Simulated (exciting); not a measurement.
BaSnF6, space group R-3, F K edge of atom 3, with 1 Sn at 1.98 Å (terminal, site symmetry 1); the tensor is averaged over the atoms equivalent by symmetry. Method: exciting, all-electron LAPW+lo, LDA, exchange and screened direct term (singlet BSE), 3×3×3 shifted k points, 52 conduction bands, |G+q| up to 3 bohr⁻¹, full RPA screening with nempty = 84, Lorentzian half width 0.45 eV.

```
Ba Sn F
1.0
     3.70129    2.13694    2.46874
    -3.70129    2.13694    2.46874
     0.00000   -4.27388    2.46874
Ba Sn F
1 1 6
Direct
  0.00000 0.00000 0.00000
  0.50000 0.50000 0.50000
  0.16388 0.56938 0.27024
  0.72976 0.83612 0.43062
  0.43062 0.72976 0.83612
  0.83612 0.43062 0.72976
  0.56938 0.27024 0.16388
  0.27024 0.16388 0.56938
```

Energy from the Kohn–Sham onset, core level to the lowest empty state found on the meshes used; scaled to the maximum of the polarisation mean:

| E (eV) | curve 1 | curve 2 |
| --- | --- | --- |
| -6.0 | 0.02 | 0.02 |
| -5.5 | 0.02 | 0.03 |
| -5.0 | 0.03 | 0.04 |
| -4.5 | 0.05 | 0.07 |
| -4.0 | 0.08 | 0.12 |
| -3.5 | 0.17 | 0.25 |
| -3.0 | 0.46 | 0.69 |
| -2.5 | 0.49 | 0.73 |
| -2.0 | 0.19 | 0.28 |
| -1.5 | 0.11 | 0.15 |
| -1.0 | 0.11 | 0.13 |
| -0.5 | 0.15 | 0.15 |
| 0.0 | 0.14 | 0.17 |
| 0.5 | 0.16 | 0.22 |
| 1.0 | 0.28 | 0.42 |
| 1.5 | 0.67 | 1.07 |
| 2.0 | 0.72 | 1.12 |
| 2.5 | 0.70 | 0.70 |
| 3.0 | 0.63 | 0.53 |
| 3.5 | 0.46 | 0.39 |
| 4.0 | 0.36 | 0.33 |
| 4.5 | 0.35 | 0.26 |
| 5.0 | 0.36 | 0.22 |
| 5.5 | 0.35 | 0.23 |
| 6.0 | 0.31 | 0.21 |
| 6.5 | 0.28 | 0.19 |
| 7.0 | 0.30 | 0.18 |
| 7.5 | 0.40 | 0.22 |
| 8.0 | 0.44 | 0.30 |
| 8.5 | 0.28 | 0.24 |
| 9.0 | 0.21 | 0.18 |
| 9.5 | 0.19 | 0.15 |
| 10.0 | 0.21 | 0.14 |
| 10.5 | 0.19 | 0.16 |
| 11.0 | 0.16 | 0.17 |
| 11.5 | 0.14 | 0.15 |
| 12.0 | 0.14 | 0.14 |
| 12.5 | 0.14 | 0.13 |
| 13.0 | 0.13 | 0.11 |
| 13.5 | 0.12 | 0.12 |
| 14.0 | 0.14 | 0.13 |
| 14.5 | 0.14 | 0.16 |
| 15.0 | 0.15 | 0.17 |
| 15.5 | 0.17 | 0.17 |
| 16.0 | 0.18 | 0.18 |
| 16.5 | 0.19 | 0.17 |
| 17.0 | 0.17 | 0.14 |
| 17.5 | 0.15 | 0.14 |
| 18.0 | 0.14 | 0.13 |
| 18.5 | 0.12 | 0.12 |
| 19.0 | 0.11 | 0.12 |
| 19.5 | 0.12 | 0.13 |
| 20.0 | 0.12 | 0.13 |
| 20.5 | 0.11 | 0.14 |
| 21.0 | 0.10 | 0.15 |
| 21.5 | 0.10 | 0.13 |
| 22.0 | 0.10 | 0.12 |

**Question.** The curves are the diagonal elements of Im ε for ε ∥ c and ⊥ c. Which is which?

Curve 1: ε ⊥ c, maxima -2.7 eV (0.61), 1.7 eV (0.83) and 2.6 eV (0.72); 4 lower ones aren't listed. Curve 2: ε ∥ c, maxima -2.7 eV (0.91), 1.7 eV (1.34) and 8.0 eV (0.30); 1 lower ones aren't listed. A K edge probes the empty p states along ε, which follow the bonds' lengths and directions.

Wall times in the study that this comes from, which may hold more runs than are used here (exciting, LDA, LAPW, BaSnF6, 8 atoms, k-mesh 3×3×3), all on 4 MPI ranks of Arm Neoverse V1, shared host:

| run | empty bands | runs | wall time |
| --- | --- | --- | --- |
| SCF | – | 2 | 2.1 min each |
| core-level BSE | 52 | 1 | 20 min |

Each time is that of one step. Some steps read the files of earlier runs, which need not all be listed here.

[Banner, clock and machine lines of the logs are left out without a mark of their own.]

[Logs are printed without paths, hosts, clocks, repeated set-up lines and the standing remarks that a program may print on its own settings, such as how far it seeks lower states.]

[Hosts, paths, dates, database ids (printed as entryN), source tags and the programs' standing remarks are cut or masked in the printed files.]
